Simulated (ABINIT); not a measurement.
Two runs on SrTaNO2 (Pmm2).

```xyz
5
Lattice="4.0555 0.0000 0.0000 0.0000 4.0979 0.0000 0.0000 0.0000 4.0757" Properties=species:S:1:pos:R:3 pbc="T T T"
Sr    0.0000    0.0000    0.0182
Ta    2.0277    2.0489    2.0840
N     2.0277    0.0000    1.9610
O     0.0000    2.0489    2.0576
O     2.0277    2.0489    4.0685
```

The cell and positions are those that the Materials Project relaxed with its own functionals (PBE, PBE+U or r2SCAN), kept fixed. Spin-orbit coupling is left out unless a run names it.

The first (ABINIT, G0W0 on LDA, norm-conserving files, 2×2×2 mesh, 64 bands, screening to 106.1 eV, Godby-Needs plasmon pole) moved the gap on the mesh from 0.71 eV to 1.63 eV.

What gap does the second give (ABINIT, evGW on LDA, norm-conserving files, 2×2×2 mesh, 64 bands, screening to 106.1 eV, Godby-Needs plasmon pole, carried to self-consistency)?

2.02 eV, that is +0.39 eV from the first. Updating W too weakens the screening and widens the gap further.

The 2×2×2 mesh is coarse for this cell, which bears on the long-range parts of exchange and screening.

In the updated screening the q = 0 part is built from Kohn-Sham bands under a rigid shift, the other q from the quasiparticle levels.

Measured cost of this study's runs, whether or not they are used above (ABINIT, LDA, SrTaNO2, 5 atoms, cutoff 36 Ha), all on 8 MPI ranks of Arm Neoverse V1, shared host:

| run | k-mesh | bands | screening cutoff | frequencies | runs | wall time |
| --- | --- | --- | --- | --- | --- | --- |
| SCF | 6×6×6 | – | – | – | 1 | 65 s |
| states at fixed density | 2×2×2 | 70 | – | – | 1 | 13 s |
| screening | 2×2×2 | 64 | 3.9 Ha | plasmon pole | 1 | 9.7 s |
| G0W0 self-energy | 2×2×2 | 64 | 3.9 Ha | plasmon pole | 1 | 4.9 s |
| screening, one cycle | 2×2×2 | 64 | 3.9 Ha | plasmon pole | 6 | 5.9 to 7.7 s each |
| evGW self-energy, one cycle | 2×2×2 | 64 | 3.9 Ha | plasmon pole | 3 | 19 s each |

Each time is that of one step. Some steps read the files of earlier runs, which need not all be listed here.

[Paths, hosts, dates, memory and timing lines, banners, echoed tables and standing remarks are left out of the program output.]

[Logs are printed without paths, hosts, clocks, repeated set-up lines and the standing remarks that a program may print on its own settings, such as how far it seeks lower states.]

[Runs of the session that timed out or met a known fault of the program may be left out.]

[Hosts, paths, dates, database ids (printed as entryN), source tags and the programs' standing remarks are cut or masked in the printed files.]

[G0W0 gaps are taken among the corrected bands and points alone; a level outside them can change the order at an edge.]

[Where the unnamed code stands beside ABINIT at settings called matched, ABINIT's density can come from a denser mesh and the files from another edition; pairs whose starting gaps differed by over 0.03 eV were left out, so agreement reads better than it is.]
